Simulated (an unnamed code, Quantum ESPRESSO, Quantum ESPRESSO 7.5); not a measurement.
# Ni(111), 5 layers against a metal electrode

Aim: potential against charge for Ni(111), 5 layers facing a metal electrode, and the capacitance that follows.

Program: Quantum ESPRESSO 7.5. Level of theory: plane-wave DFT, PBEsol, GBRV ultrasoft pseudopotentials (geometry by the unnamed code with PAW datasets; geometry under PBE). Results are calculated unless marked as measured.

Experimental background.

For Ni (clean (111) face), “Anisotropic work function of elemental crystals” (2019, arxiv:1902.07811) quotes earlier work: work function (clean (111) face) 5.36 eV.

**1. The structure**

The cell holds 5 atoms: 5 Ni. Its edges and angles: a = 2.489 Å, b = 2.489 Å, c = 23.129 Å, α = 90.0°, β = 90.0°, γ = 60.0°. It derives from Ni. Vacuum lies along c.

Coordinates:

```cif
data_structure
_symmetry_space_group_name_H-M 'P 1'
_symmetry_Int_Tables_number 1
_cell_length_a 2.4890
_cell_length_b 2.4890
_cell_length_c 23.1291
_cell_angle_alpha 90.000
_cell_angle_beta 90.000
_cell_angle_gamma 60.000
_cell_volume 124.09
loop_
_atom_site_label
_atom_site_type_symbol
_atom_site_fract_x
_atom_site_fract_y
_atom_site_fract_z
_atom_site_occupancy
Ni1 Ni 0.66667 0.66667 0.32427 1
Ni2 Ni 0.00000 0.00000 0.41213 1
Ni3 Ni 0.33333 0.33333 0.50000 1
Ni4 Ni 0.66667 0.66667 0.58787 1
Ni5 Ni 0.00000 0.00000 0.67573 1
```

**2. Relaxation with the unnamed code**

The geometry comes first, from a plane-wave PAW code, so that the later runs on this slab share one structure.

input.yaml reads:

```yaml
crystal:
  lattice:
    - [2.4890158698, 0.0, 0.0]
    - [1.2445079349, 2.1555509736, 0.0]
    - [0.0, 0.0, 23.1290917902]
  atoms:
    - { symbol: Ni, position: [0.6666666667, 0.6666666667, 0.3242669478], spin: 0.7 }
    - { symbol: Ni, position: [0.0, 0.0, 0.4121334739], spin: 0.7 }
    - { symbol: Ni, position: [0.3333333333, 0.3333333333, 0.5], spin: 0.7 }
    - { symbol: Ni, position: [0.6666666667, 0.6666666667, 0.5878665261], spin: 0.7 }
    - { symbol: Ni, position: [0.0, 0.0, 0.6757330522], spin: 0.7 }
magnetization:
  spin_polarized: true
kpoints:
  mp_grid: { grid: [12, 12, 1] }
hamiltonian:
  xc: pbe
scf:
  occupations: { method: fermi_dirac, width: 0.1 }
  convergence: { dr2_threshold: 1.0e-08 }
efield:
  axis: 3
  dipole_correction: true
  ramp_position: 0.97
  ramp_width: 0.04
relax:
  f_tol: 0.01
  constraints: [{ sites: [0, 1, 2] }]
output:
  write_potential: true
  write_density: true
  volumetric_format: npy
```

Command:

```
$ dft run input.yaml --threads 8 --pin off --max-ram 16384MiB --backend cpu --events-out ev --progress --plain --runs-dir out
```

Numbers of over 12 decimals in the logs are rounded to 6 here.

The log of the run:

```text
Engine: dft, x86_64-unknown-linux-gnu
Pseudopotentials: kind: paw
Pseudopotential: Ni, paw, valence charge 18, recommended cutoff 420 eV (normal), Ni.paw
Functional definition: PBE
  parameter kappa = 0.804
  parameter beta = 0.066725
  exchange = pbe_x(kappa = kappa, mu = beta*pi^2/3)
  correlation = pbe_c(beta = beta)
Crystal: 5 atoms, lattice volume = 124.092 Å³
Basis set: ecut = 420 eV, 2339 PW (Γ), exchange–correlation on 36×36×320 points (8 copies of the dense FFT grid, shifted against one another)
Bands: 57, of which v1, the nominal top of the filled ones, is band 45 counted from 1 (44 counted from 0)
Symmetry: 6 space group operations
k-points: 19 of 144 (time reversal used)
Non-local potential: Ni, projectors of the file, l = 0: 3, l = 1: 2, l = 2: 3, l = 3: 1
PAW form: soft (Blöchl's): semilocal exchange-correlation on the pseudo side does not see the compensation charge
PAW one-centre angular grid: Ni, 590 points (default); XC on 64 Gauss nodes
Initial density: superposition of atomic densities (neutral atoms: chi_scale 0, normalization atom)
Starting moments: Σ|m| = 3.5 μB on 5 of 5 sites
Initial wavefunctions: pseudopotential atomic-orbital guess
Functional: x = pbe(κ = 0.804, μ = 0.219515), c = pbe(β = 0.066725)
SCF iter   1: F=—  HF=-29192.934528 eV  |F-HF|=—  |Δ(HF+E_count)|=         —  Δρ=3.51e-2 (↑1.18e-2 ↓3.51e-2)  dr2=3.48e0  dr2_m=3.33e-1  M=3.728 μB ∫|m|=3.909 μB  β_m=1.00  ethr=3.10e-3  p=-0.000 e·Å  D=-1.26e-6 V/Å  ΔV_dip=0.00 eV  dr2_dipole=6.76e-8  V_vac-E_F(+/−)=7.31/7.31 eV  ⟨swp⟩=9.4  Hψ=10226  notcnv=0  defer=32
Mixer restart at iter 1: flushing history
efield: sawtooth ramp at fractional position 0.9700 (set: `efield.ramp_position`, or a place that a band, a saddle search or an elastic batch's reference lends), width 0.0400; the density the first Hamiltonian is built on has a dipole p = -0.000 e·Å; the dipole correction subtracts the counter field D = -1.26e-6 V/Å, which shifts the + side's vacuum level by +0.00 eV against the − side's; the planar-averaged density in the ramp window peaks in size at 2.4e-6 e/Å³
preconditioner: auto → LDOS  [metal: Δε(μ)=0.030 eV  Ē_g=7.792 eV  σ=0.100 eV  W_gap=0.07  n_scr=18 (ndim 8)  ℏωp=23.6 eV  f_vac=0.510  D(μ)=9.55/eV (n_scr^D=128)]
spin=Collinear: LDOS preconditioning applied to the charge; magnetization (m = ρ↑ − ρ↓) channel mixes plain (no charge-response kernel on spin).
SCF iter   2: F=—  HF=-29193.430251 eV  |F-HF|=—  |Δ(HF+E_count)|=   4.96e-1  Δρ=1.45e-2 (↑1.45e-2 ↓1.11e-2)  dr2=5.71e-1  dr2_m=8.01e-3  M=3.653 μB ∫|m|=4.020 μB  β_m=0.31  ethr=3.10e-3  p=0.000 e·Å  D=3.57e-5 V/Å  ΔV_dip=-0.00 eV  dr2_dipole=4.69e-7  V_vac-E_F(+/−)=6.44/6.44 eV  ⟨swp⟩=2.3  Hψ=3660  notcnv=0  defer=90
density mixer auto → msr1: a metal under ldos (density of states about μ 3.88 of a free-electron gas's, 18 screened modes)
SCF iter   3: F=—  HF=-29195.122251 eV  |F-HF|=—  |Δ(HF+E_count)|=    1.69e0  Δρ=7.24e-3 (↑7.24e-3 ↓5.83e-3)  dr2=1.45e-1  dr2_m=5.95e-3  M=3.645 μB ∫|m|=4.037 μB  β_m=0.49  ethr=6.34e-4  p=-0.000 e·Å  D=-2.76e-6 V/Å  ΔV_dip=0.00 eV  dr2_dipole=3.40e-6  V_vac-E_F(+/−)=6.01/6.01 eV  ⟨swp⟩=2.7  Hψ=3550  notcnv=0  defer=89
SCF iter   4: F=—  HF=-29197.032215 eV  |F-HF|=—  |Δ(HF+E_count)|=         —  Δρ=7.41e-3 (↑5.33e-3 ↓7.41e-3)  dr2=1.28e-1  dr2_m=3.37e-3  M=3.540 μB ∫|m|=4.013 μB  β_m=0.49  ethr=1.61e-4  p=-0.000 e·Å  D=-1.85e-5 V/Å  ΔV_dip=0.00 eV  dr2_dipole=2.21e-6  V_vac-E_F(+/−)=5.42/5.42 eV  ⟨swp⟩=3.2  Hψ=4660  notcnv=0  defer=85
SCF iter   5: F=—  HF=-29197.364267 eV  |F-HF|=—  |Δ(HF+E_count)|=   3.32e-1  Δρ=5.15e-3 (↑2.22e-3 ↓5.15e-3)  dr2=4.47e-2  dr2_m=4.10e-3  M=3.452 μB ∫|m|=3.932 μB  β_m=0.75  ethr=1.42e-4  p=-0.000 e·Å  D=-2.57e-5 V/Å  ΔV_dip=0.00 eV  dr2_dipole=2.04e-7  V_vac-E_F(+/−)=5.26/5.26 eV  ⟨swp⟩=2.2  Hψ=3485  notcnv=0  defer=90
SCF iter   6: F=—  HF=-29197.449766 eV  |F-HF|=—  |Δ(HF+E_count)|=   8.55e-2  Δρ=2.62e-3 (↑2.01e-3 ↓2.62e-3)  dr2=1.46e-2  dr2_m=7.87e-4  M=3.384 μB ∫|m|=3.867 μB  β_m=0.75  ethr=4.97e-5  p=-0.000 e·Å  D=-3.31e-5 V/Å  ΔV_dip=0.00 eV  dr2_dipole=8.07e-7  V_vac-E_F(+/−)=5.12/5.12 eV  ⟨swp⟩=2.1  Hψ=3576  notcnv=0  defer=96
SCF iter   7: F=—  HF=-29197.449838 eV  |F-HF|=—  |Δ(HF+E_count)|=   7.17e-5  Δρ=2.18e-3 (↑1.27e-3 ↓2.18e-3)  dr2=9.63e-3  dr2_m=3.00e-4  M=3.372 μB ∫|m|=3.854 μB  β_m=0.59  ethr=1.62e-5  p=0.000 e·Å  D=2.81e-6 V/Å  ΔV_dip=-0.00 eV  dr2_dipole=4.37e-7  V_vac-E_F(+/−)=5.09/5.09 eV  ⟨swp⟩=2.0  Hψ=4153  notcnv=0  defer=100
SCF iter   8: F=—  HF=-29197.447014 eV  |F-HF|=—  |Δ(HF+E_count)|=   2.82e-3  Δρ=5.15e-4 (↑4.02e-4 ↓5.15e-4)  dr2=3.26e-4  dr2_m=9.98e-5  M=3.375 μB ∫|m|=3.859 μB  β_m=0.66  ethr=1.07e-5  p=0.000 e·Å  D=1.89e-6 V/Å  ΔV_dip=-0.00 eV  dr2_dipole=2.18e-7  V_vac-E_F(+/−)=5.07/5.07 eV  ⟨swp⟩=2.2  Hψ=3517  notcnv=0  defer=99
SCF iter   9: F=—  HF=-29197.447082 eV  |F-HF|=—  |Δ(HF+E_count)|=   6.87e-5  Δρ=3.10e-4 (↑1.43e-4 ↓3.10e-4)  dr2=1.70e-4  dr2_m=1.81e-5  M=3.377 μB ∫|m|=3.862 μB  β_m=0.67  ethr=3.62e-7  p=-0.000 e·Å  D=-8.83e-6 V/Å  ΔV_dip=0.00 eV  dr2_dipole=7.87e-8  V_vac-E_F(+/−)=5.07/5.07 eV  ⟨swp⟩=2.9  Hψ=4459  notcnv=0  defer=99
SCF iter  10: F=—  HF=-29197.447078 eV  |F-HF|=—  |Δ(HF+E_count)|=   4.78e-6  Δρ=1.17e-4 (↑5.15e-5 ↓1.17e-4)  dr2=1.64e-5  dr2_m=3.83e-6  M=3.376 μB ∫|m|=3.863 μB  β_m=0.66  ethr=1.89e-7  p=-0.000 e·Å  D=-3.18e-7 V/Å  ΔV_dip=0.00 eV  dr2_dipole=1.75e-10  V_vac-E_F(+/−)=5.06/5.06 eV  ⟨swp⟩=2.0  Hψ=2757  notcnv=0  defer=99
SCF iter  11: F=—  HF=-29197.447076 eV  |F-HF|=—  |Δ(HF+E_count)|=   1.58e-6  Δρ=2.01e-5 (↑1.67e-5 ↓2.01e-5)  dr2=1.31e-6  dr2_m=1.32e-7  M=3.376 μB ∫|m|=3.863 μB  β_m=0.72  ethr=1.82e-8  p=-0.000 e·Å  D=-7.02e-6 V/Å  ΔV_dip=0.00 eV  dr2_dipole=9.44e-8  V_vac-E_F(+/−)=5.06/5.06 eV  ⟨swp⟩=2.0  Hψ=3233  notcnv=0  defer=100
SCF iter  12: F=—  HF=-29197.447076 eV  |F-HF|=—  |Δ(HF+E_count)|=   2.99e-7  Δρ=1.37e-5 (↑9.19e-6 ↓1.37e-5)  dr2=5.03e-7  dr2_m=3.74e-8  M=3.376 μB ∫|m|=3.863 μB  β_m=0.64  ethr=1.46e-9  p=0.000 e·Å  D=4.99e-6 V/Å  ΔV_dip=-0.00 eV  dr2_dipole=1.05e-7  V_vac-E_F(+/−)=5.06/5.06 eV  ⟨swp⟩=2.1  Hψ=3412  notcnv=0  defer=100
SCF iter  13: F=—  HF=-29197.447076 eV  |F-HF|=—  |Δ(HF+E_count)|=   2.07e-8  Δρ=8.14e-6 (↑4.24e-6 ↓8.14e-6)  dr2=9.54e-8  dr2_m=1.36e-8  M=3.376 μB ∫|m|=3.863 μB  β_m=0.58  ethr=5.59e-10  p=-0.000 e·Å  D=-3.93e-6 V/Å  ΔV_dip=0.00 eV  dr2_dipole=3.85e-10  V_vac-E_F(+/−)=5.06/5.06 eV  ⟨swp⟩=2.1  Hψ=3215  notcnv=0  defer=100
[...]
SCF iter   4: F=—  HF=-29197.449183 eV  |F-HF|=—  |Δ(HF+E_count)|=   4.53e-5  Δρ=1.53e-4 (↑1.44e-4 ↓1.53e-4)  dr2=3.72e-5  dr2_m=1.57e-5  M=3.380 μB ∫|m|=3.866 μB  β_m=0.45  ethr=1.97e-7  p=0.001 e·Å  D=7.53e-4 V/Å  ΔV_dip=-0.02 eV  dr2_dipole=2.48e-6  V_vac-E_F(+/−)=5.04/5.06 eV  ⟨swp⟩=1.7  Hψ=2547  notcnv=0  defer=100
SCF iter   5: F=—  HF=-29197.449192 eV  |F-HF|=—  |Δ(HF+E_count)|=   8.97e-6  Δρ=6.92e-5 (↑5.70e-5 ↓6.92e-5)  dr2=4.17e-6  dr2_m=3.93e-6  M=3.379 μB ∫|m|=3.865 μB  β_m=0.59  ethr=4.13e-8  p=0.000 e·Å  D=5.49e-4 V/Å  ΔV_dip=-0.01 eV  dr2_dipole=2.10e-6  V_vac-E_F(+/−)=5.05/5.06 eV  ⟨swp⟩=2.1  Hψ=3736  notcnv=0  defer=100
SCF iter   6: F=—  HF=-29197.449196 eV  |F-HF|=—  |Δ(HF+E_count)|=   4.50e-6  Δρ=4.14e-5 (↑4.14e-5 ↓4.10e-5)  dr2=6.33e-6  dr2_m=4.40e-7  M=3.379 μB ∫|m|=3.865 μB  β_m=0.53  ethr=4.64e-9  p=0.000 e·Å  D=4.20e-4 V/Å  ΔV_dip=-0.01 eV  dr2_dipole=2.78e-7  V_vac-E_F(+/−)=5.05/5.06 eV  ⟨swp⟩=2.7  Hψ=4102  notcnv=0  defer=100
SCF iter   7: F=—  HF=-29197.449196 eV  |F-HF|=—  |Δ(HF+E_count)|=   4.24e-7  Δρ=1.56e-5 (↑1.56e-5 ↓1.51e-5)  dr2=1.26e-6  dr2_m=1.64e-7  M=3.378 μB ∫|m|=3.864 μB  β_m=0.52  ethr=4.64e-9  p=0.000 e·Å  D=3.66e-4 V/Å  ΔV_dip=-0.01 eV  dr2_dipole=4.94e-7  V_vac-E_F(+/−)=5.05/5.06 eV  ⟨swp⟩=2.1  Hψ=3587  notcnv=0  defer=100
SCF iter   8: F=—  HF=-29197.449196 eV  |F-HF|=—  |Δ(HF+E_count)|=   1.20e-7  Δρ=9.04e-6 (↑8.14e-6 ↓9.04e-6)  dr2=1.14e-7  dr2_m=6.31e-8  M=3.378 μB ∫|m|=3.864 μB  β_m=0.59  ethr=1.40e-9  p=0.000 e·Å  D=3.65e-4 V/Å  ΔV_dip=-0.01 eV  dr2_dipole=1.51e-8  V_vac-E_F(+/−)=5.05/5.06 eV  ⟨swp⟩=2.0  Hψ=3073  notcnv=0  defer=100
SCF iter   9: F=—  HF=-29197.449196 eV  |F-HF|=—  |Δ(HF+E_count)|=   1.08e-7  Δρ=5.48e-6 (↑5.48e-6 ↓4.23e-6)  dr2=1.29e-7  dr2_m=1.41e-8  M=3.378 μB ∫|m|=3.864 μB  β_m=0.54  ethr=1.26e-10  p=0.000 e·Å  D=3.59e-4 V/Å  ΔV_dip=-0.01 eV  dr2_dipole=3.47e-8  V_vac-E_F(+/−)=5.05/5.06 eV  ⟨swp⟩=2.9  Hψ=4297  notcnv=0  defer=100
SCF iter  10: F=—  HF=-29197.449196 eV  |F-HF|=—  |Δ(HF+E_count)|=   6.09e-9  Δρ=3.95e-6 (↑1.46e-6 ↓3.95e-6)  dr2=2.35e-8  dr2_m=3.28e-9  M=3.378 μB ∫|m|=3.864 μB  β_m=0.48  ethr=1.26e-10  p=0.000 e·Å  D=3.59e-4 V/Å  ΔV_dip=-0.01 eV  dr2_dipole=2.88e-9  V_vac-E_F(+/−)=5.05/5.06 eV  ⟨swp⟩=2.0  Hψ=3057  notcnv=0  defer=100
SCF iter  11: F=—  HF=-29197.449196 eV  |F-HF|=—  |Δ(HF+E_count)|=   5.21e-9  Δρ=1.26e-6 (↑1.26e-6 ↓9.03e-7)  dr2=2.11e-9  dr2_m=8.32e-10  M=3.378 μB ∫|m|=3.864 μB  β_m=0.48  ethr=2.62e-11  p=0.000 e·Å  D=3.57e-4 V/Å  ΔV_dip=-0.01 eV  dr2_dipole=3.33e-10  V_vac-E_F(+/−)=5.05/5.06 eV  ⟨swp⟩=2.5  Hψ=3578  notcnv=0  defer=100
SCF iter  12: F=—  HF=-29197.449196 eV  |F-HF|=—  |Δ(HF+E_count)|=  3.35e-10  Δρ=8.52e-7 (↑8.52e-7 ↓5.55e-7)  dr2=1.76e-9  dr2_m=4.03e-10  M=3.378 μB ∫|m|=3.864 μB  β_m=0.66  ethr=2.34e-12  p=0.000 e·Å  D=3.59e-4 V/Å  ΔV_dip=-0.01 eV  dr2_dipole=1.48e-10  V_vac-E_F(+/−)=5.05/5.06 eV  ⟨swp⟩=2.2  Hψ=3220  notcnv=0  defer=100
SCF iter  13: F=—  HF=-29197.449196 eV  |F-HF|=—  |Δ(HF+E_count)|=   1.06e-9  Δρ=2.16e-6 (↑3.98e-7 ↓2.16e-6)  dr2=1.37e-8  dr2_m=1.24e-9  M=3.378 μB ∫|m|=3.864 μB  β_m=0.69  ethr=1.96e-12  p=0.000 e·Å  D=3.61e-4 V/Å  ΔV_dip=-0.01 eV  dr2_dipole=2.13e-9  V_vac-E_F(+/−)=5.05/5.06 eV  ⟨swp⟩=2.5  Hψ=3313  notcnv=0  defer=100
SCF iter  14: F=-29197.449196 eV  HF=-29197.449196 eV  |F-HF|=2.08e-9  |Δ(HF+E_count)|=  4.51e-10  Δρ=1.11e-6 (↑4.52e-7 ↓1.11e-6)  dr2=2.34e-9  dr2_m=1.76e-10  M=3.378 μB ∫|m|=3.864 μB  ethr=1.96e-12  p=0.000 e·Å  D=3.62e-4 V/Å  ΔV_dip=-0.01 eV  dr2_dipole=8.19e-11  V_vac-E_F(+/−)=5.05/5.06 eV  ⟨swp⟩=6.0  Hψ=13414  notcnv=0
SCF 3 converged in 14 iterations: F = -29197.449196 eV  dr2 = 2.34e-9
relax step   3: F+E_penalty+E_count = -29197.44919610 eV  Δ(F+E_penalty+E_count) = -7.354e-4 eV  max|allowed force component| = 2.862e-3 eV/Å  Δτ_max = 0.0165 Å  (14 SCF iters, accepted)
NSCF: frozen V_eff on 19 k-points
the band table was solved once a step of the walk had ended and its energy, with any forces and stress, was formed, with the checks that follow a solve (10805 applications of the Hamiltonian). They found nothing against the state; the energy, forces and stress were not computed again (output.eigenvalues in the input reference)
WARN: The output density's exchange-correlation potential varies sharply where the density is thin. Do not read a vacuum level from v_tot or v_xc, or from such a field of the output density. On a cell that repeats whose density bears no net charge and no dipole along the vacuum's axis use v_es (v_loc + v_h of the components); under efield.dipole_correction with no amplitude use v_es + v_field, which holds any externa [...]
SCF converged after 14 iterations
Magnetization: 3.3781 μB (46.6890 up, 43.3110 down)
Absolute magnetization: 3.8677 μB (∫|ρ↑−ρ↓|, with the PAW one-centre terms)
Spin contamination: 0.0468 ħ² per cell (⟨S²⟩ above its minimum at these occupations)
Per-site moments (μB) at R_I (Å): [(0.722621, 1.026719), (0.725378, 1.026719), (0.683879, 1.026419), (0.725982, 1.017241), (0.724179, 1.017241)]
Free energy (F): -29197.449196 eV
Harris-Foulkes:  -29197.449196 eV  (|F-HF|=2.08e-9)
Internal energy: -29197.166266 eV  (E = F + TS)
E sigma→0 (E₀):  -29197.307731 eV
Entropy (-TS):   -0.282931 eV (-56.586 meV/atom)
Fermi energy:    5.190218 eV
Dipole field:    D = 0.000377 V/Å  (p = 0.000259 e·Å, saw-weighted, corrected)
Work function:   Φ+ = 5.0512 eV   Φ− = 5.0599 eV
Levels:          The Fermi level and band energies are counted from a zero that moves with the ramp; work functions are not
--- Per-component energies (eV) ---
  E_band       = -2579.926578
  E_kinetic    = 1408.029408
  E_local      = -187509.740565  (includes V_loc(G=0)·N_el)
  E_nonlocal   = 3182.900723
  E_hartree    = 91757.237264
  E_xc         = -421.094885
  E_vxc        = -542.725452  (∫ρ·V_xc dr)
  E_paw        = -8152.355148  (= ΣΔE_a)
  E_vpaw       = -2632.859377  (= ΣTr[D̂ρ^β])
  E_aug_tail   = 0.002675  (compensation charges beyond the density's cutoff)
  E_efield     = 0.000000  (sawtooth field / dipole correction)
  E_vefield    = -0.007653  (∫n·V_field dr)
  E_ewald      = 70537.854261
  E_smearing   = -0.282931  (= −TS)
  E_closure    = -0.000000  (closes the sum)
  Σ components = -29197.449196   (vs F -29197.449196, Δ=0.00e0)
--- Forces (eV/Å), atoms counted from 1 ---
  atom   1  Ni     0.00000000     0.00000000     0.14989484
  atom   2  Ni    -0.00000000    -0.00000000    -0.13477707
  atom   3  Ni    -0.00000000     0.00000000    -0.01545765
  atom   4  Ni     0.00000000     0.00000000    -0.00252293
  atom   5  Ni     0.00000000    -0.00000000     0.00286238
  max |Σ_I F_I| component: 4.25e-7 eV/Å
--- Band table (eV; the first three rows and the last of 38) ---
  k-point 0 ↑: bands = [... 41 lower, 3.9147, 3.9147, 4.1554, 4.1554, 4.4375, 4.4375, 4.5503, 4.5503, ... 8 higher]
  k-point 1 ↑: bands = [... 41 lower, 3.9412, 3.9465, 3.9502, 4.0766, 4.1613, 4.4383, 4.4549, 4.5553, ... 8 higher]
  k-point 2 ↑: bands = [... 41 lower, 3.7137, 3.7846, 3.9503, 4.1713, 4.1713, 4.4379, 4.5678, 4.9810, ... 8 higher]
  k-point 18 ↓: bands = [... 41 lower, 5.1660, 5.2673, 5.2954, 5.2961, 10.2049, 10.2113, 10.4185, 10.5668, ... 8 higher]
--- Relaxed structure (3 steps of the walk, 3 accepted, 0 SCFs on fresh bases) ---
  F+E_penalty+E_count = -29197.44919610 eV   max|allowed force component| = 2.862e-3 eV/Å
  atoms:
    - { symbol: Ni, position: [0.666667, 0.666667, 0.3242669478] }
    - { symbol: Ni, position: [0.0, 0.0, 0.4121334739] }
    - { symbol: Ni, position: [0.333333, 0.333333, 0.5] }
    - { symbol: Ni, position: [0.666667, 0.666667, 0.587828] }
    - { symbol: Ni, position: [-1.4987329584730117e-18, 0, 0.674475] }
```

The job ended after 28 s (8 threads of Intel Xeon Platinum 8259CL at 2.50GHz (Skylake/Cascade Lake), shared host; peak memory 0.78 GiB).

The steps of the relaxation:

| step | energy less that of the first step (eV) | largest force component (eV/Å) |
| --- | --- | --- |
| 1 | 0.0000 | 0.1500 |
| 2 | -0.0014 | 0.0897 |
| 3 | -0.0021 | 0.0029 |

The atoms that moved most (Å):

| atom | dx | dy | dz | length |
| --- | --- | --- | --- | --- |
| Ni5 | 0.000 | 0.000 | -0.029 | 0.029 |

Final coordinates:

```xyz
5
Lattice="2.4890 0.0000 0.0000 1.2445 2.1556 0.0000 0.0000 0.0000 23.1291" Properties=species:S:1:pos:R:3
Ni    2.4890    1.4370    7.5000
Ni    0.0000    0.0000    9.5323
Ni    1.2445    0.7185   11.5645
Ni    2.4890    1.4370   13.5959
Ni    0.0000    0.0000   15.6000
```

 Held were the atoms numbered 1, 2 and 3; the forces quoted are those on the free ones.

Read from the output:

- free energy: -29197.4492 eV
- energy at zero smearing: -29197.3077 eV
- smearing term TS: 0.2829 eV
- Fermi energy: 5.190 eV
- magnetization: 3.378 μB
- absolute magnetization: 3.868 μB
- site moments: 0.7226, 0.7254, 0.6839, 0.7260, 0.7242 μB
- symmetry operations: 6
- work function of the upper face: 5.051 eV
- work function of the lower face: 5.060 eV
- dipole along the normal: 2.59e-4 e·Å

(Continued in part 2 of 7.)

[Logs are printed without paths, hosts, clocks, repeated set-up lines and the standing remarks that a program may print on its own settings, such as how far it seeks lower states.]

[Hosts, paths, dates, database ids (printed as entryN), source tags and the programs' standing remarks are cut or masked in the printed files.]

[Maps of the electrostatic potential energy from the unnamed code leave out the sawtooth potential of an applied field or a dipole correction, so their vacuum need not be flat; planar profiles and work functions include it.]
